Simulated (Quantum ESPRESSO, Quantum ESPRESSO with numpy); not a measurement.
Computed results, one entry a study.

```json
{"subject": "KF (Carobbiite): polar coupling, polarons and model mobilities", "lattice_ang": [[0.0, 2.6718, 2.6718], [2.6718, 0.0, 2.6718], [2.6718, 2.6718, 0.0]], "atoms": [["K", 0.0, 0.0, 0.0], ["F", 0.5, 0.5, 0.5]], "method": "DFT PBEsol, scalar-relativistic, plane waves, PseudoDojo norm-conserving pseudopotentials", "program": "Quantum ESPRESSO 7.5 and Quantum ESPRESSO with numpy post-processing", "settings_of_one_run": "cutoff 84 Ry, 8×8×8 k-mesh, fixed occupations, acoustic sum rule “simple”, q direction (1, 0, 0)", "notes": "The continuum model cannot tell whether a carrier traps itself on a few atoms, as holes do in many halides and oxides. These are closed-form models on parabolic, isotropic bands, good for trends. They leave out intervalley, optical deformation and piezoelectric scattering, so where polar coupling is weak the mobilities can be several times too high, for holes up to ten times. Semilocal functionals usually give gaps that are too small, and light masses that are too light along with them. Without spin–orbit coupling the valence top is threefold; the coupling would split off one band and change the heavy-hole masses.", "results": {"electron_polaron": "α = 4.84, binding 201 meV, Hellwarth mobility (polar modes) 4.39 cm²/Vs at 300 K", "hole_polaron": "α = 20.4, binding 1790 meV, Hellwarth mobility (polar modes) 0.121 cm²/Vs at 300 K"}}
```

Wall times in the study that this comes from, which may hold more runs than are used here (KF, 2 atoms), on shared hosts:

| program | run | level | k-mesh | cutoff | dense mesh | hardware | runs | wall time |
| --- | --- | --- | --- | --- | --- | --- | --- | --- |
| Quantum ESPRESSO's pw.x | SCF | PBEsol | 6×6×6 to 8×8×8 | 45 Ry to 84 Ry | – | 8 MPI ranks of Intel Xeon Platinum 8259CL at 2.50GHz (Skylake/Cascade Lake) | 11 | 3 to 11 s each |
| Quantum ESPRESSO's pw.x | states at fixed density | PBEsol | 18×18×18 to 22×22×22 | 45 Ry to 84 Ry | 18×18×18 to 22×22×22 | 8 MPI ranks of Intel Xeon Platinum 8259CL at 2.50GHz (Skylake/Cascade Lake) | 4 | 7.8 to 35 s each |
| Quantum ESPRESSO's pw.x | bands at fixed density | PBEsol | – | 45 Ry to 84 Ry | – | 8 MPI ranks of Intel Xeon Platinum 8259CL at 2.50GHz (Skylake/Cascade Lake) | 12 | 2.2 to 31 s each |
| Quantum ESPRESSO's ph.x | phonons by linear response | PBEsol | 8×8×8 | 84 Ry | – | 8 MPI ranks of Intel Xeon Platinum 8259CL at 2.50GHz (Skylake/Cascade Lake) | 1 | 78 s |
| Quantum ESPRESSO's dynmat.x | zone-centre modes, IR and Raman | PBEsol | 8×8×8 | 84 Ry | – | 1 thread of Intel Xeon Platinum 8259CL at 2.50GHz (Skylake/Cascade Lake) | 2 | 0.6 s each |
| Quantum ESPRESSO's pw.x | SCF | LDA | 6×6×6 to 8×8×8 | 84 Ry | – | 8 MPI ranks of Intel Xeon Platinum 8259CL at 2.50GHz (Skylake/Cascade Lake) | 7 | 3.1 to 5 s each |
| Quantum ESPRESSO's pw.x | states at fixed density | LDA | 18×18×18 | 84 Ry | 18×18×18 | 8 MPI ranks of Intel Xeon Platinum 8259CL at 2.50GHz (Skylake/Cascade Lake) | 1 | 19 s |
| Quantum ESPRESSO's pw.x | bands at fixed density | LDA | – | 84 Ry | – | 8 MPI ranks of Intel Xeon Platinum 8259CL at 2.50GHz (Skylake/Cascade Lake) | 7 | 1.7 to 19 s each |
| Quantum ESPRESSO's pw.x | SCF | PBE | 6×6×6 to 8×8×8 | 60 Ry to 84 Ry | – | 8 MPI ranks of Intel Xeon Platinum 8259CL at 2.50GHz (Skylake/Cascade Lake) | 8 | 3.6 to 6.2 s each |
| Quantum ESPRESSO's pw.x | states at fixed density | PBE | 18×18×18 | 60 Ry to 84 Ry | 18×18×18 | 8 MPI ranks of Intel Xeon Platinum 8259CL at 2.50GHz (Skylake/Cascade Lake) | 2 | 8.7 to 21 s each |
| Quantum ESPRESSO's pw.x | bands at fixed density | PBE | – | 60 Ry to 84 Ry | – | 8 MPI ranks of Intel Xeon Platinum 8259CL at 2.50GHz (Skylake/Cascade Lake) | 8 | 1.7 to 21 s each |
| Quantum ESPRESSO's pw.x | SCF | PBEsol, spin-orbit | 8×8×8 | 84 Ry | – | 8 MPI ranks of Intel Xeon Platinum 8259CL at 2.50GHz (Skylake/Cascade Lake) | 1 | 17 s |
| Quantum ESPRESSO's pw.x | states at fixed density | PBEsol, spin-orbit | 16×16×16 | 84 Ry | 16×16×16 | 8 MPI ranks of Intel Xeon Platinum 8259CL at 2.50GHz (Skylake/Cascade Lake) | 1 | 62 s |
| Quantum ESPRESSO's pw.x | bands at fixed density | PBEsol, spin-orbit | – | 84 Ry | – | 8 MPI ranks of Intel Xeon Platinum 8259CL at 2.50GHz (Skylake/Cascade Lake) | 1 | 80 s |
| Quantum ESPRESSO's pw.x | cell relaxation | PBEsol | 8×8×8 | 84 Ry | – | 8 MPI ranks of Intel Xeon Platinum 8259CL at 2.50GHz (Skylake/Cascade Lake) | 1 | 26 s |
| Quantum ESPRESSO's pw.x | SCF (altered settings) | PBEsol | 8×8×8 | 21 Ry | – | 8 MPI ranks of Intel Xeon Platinum 8259CL at 2.50GHz (Skylake/Cascade Lake) | 1 | 1.8 s |
| Quantum ESPRESSO's pw.x | states at fixed density (altered settings) | PBEsol | 18×18×18 | 21 Ry | 18×18×18 | 8 MPI ranks of Intel Xeon Platinum 8259CL at 2.50GHz (Skylake/Cascade Lake) | 1 | 3.4 s |
| Quantum ESPRESSO's pw.x | bands at fixed density (altered settings) | PBEsol | – | 21 Ry | – | 8 MPI ranks of Intel Xeon Platinum 8259CL at 2.50GHz (Skylake/Cascade Lake) | 3 | 1.5 to 3.3 s each |

Each time is that of one step. Some steps read the files of earlier runs, which need not all be listed here.

[Launcher and loader lines and one remark on files are left out of these logs.]

[Logs are printed without paths, hosts, clocks, repeated set-up lines and the standing remarks that a program may print on its own settings, such as how far it seeks lower states.]

[Hosts, paths, dates, database ids (printed as entryN), source tags and the programs' standing remarks are cut or masked in the printed files.]
